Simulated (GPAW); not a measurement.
Entries from a set of simulations; values are calculated unless marked as measured.

P2Ru (Pnnm): one start, several treatments of the self-energy. It takes space group Pnnm (No. 58, orthorhombic). The conventional cell has a = 5.117 Å, b = 5.891 Å, c = 2.871 Å, α = 90.00°, β = 90.00°, γ = 90.00°. P has 1 P at 2.23 Å and 3 Ru at 2.35 to 2.37 Å nearest. Nearest to Ru lie 6 P at 2.35 to 2.37 Å. Farther neighbours are not listed. The calculation used DFT, LDA, plane waves, PAW (and 1 further level or step) in GPAW 26.7.0, with cutoff 450 eV, GPAW PAW setups 1.2.1 data release, 4×4×6 k-mesh, nbands 112 in one of its runs. The G0W0, Godby-Needs plasmon pole is 0.746 eV and the G0W0 with rALDA vertex is 1.031 eV. The known limits are not at the basis limit; no spin polarisation; d states lean on the start; no spin-orbit coupling; coarse k mesh. It took 3 runs, 14 min in all on 4 MPI ranks of Arm Neoverse V1, shared host (the runs of this entry). G0W0 with rALDA vertex: +0.285 eV against G0W0, Godby-Needs plasmon pole, at other bands or cutoff, so not like for like. With the rALDA kernel as a vertex the gap is 0.65 eV (in the polarisability), 0.90 eV (in the self-energy) and 0.82 eV (in both), against 0.75 eV without. The cell and positions come from the Crystallography Open Database and are kept as given unless a step says otherwise. Limits: no spin polarisation; no spin-orbit coupling. Bands and cutoff are finite, so the gap is not at the basis limit. The miss can reach some tenths of an eV and take either sign; the mesh is an error of its own. The 4×4×6 mesh is coarse for this cell, which bears on the long-range parts of exchange and screening. Mesh or cutoff lie under what a gap needs, so these runs test behaviour and cost; their gaps are not to be quoted. The runs have no spin polarisation. For a closed low-spin shell that is the natural state; where a d or f shell is open it is a constraint, and the gap is then not the crystal's own.

[Runs of the session that timed out or met a known fault of the program may be left out.]

[Hosts, paths, dates, database ids (printed as entryN), source tags and the programs' standing remarks are cut or masked in the printed files.]
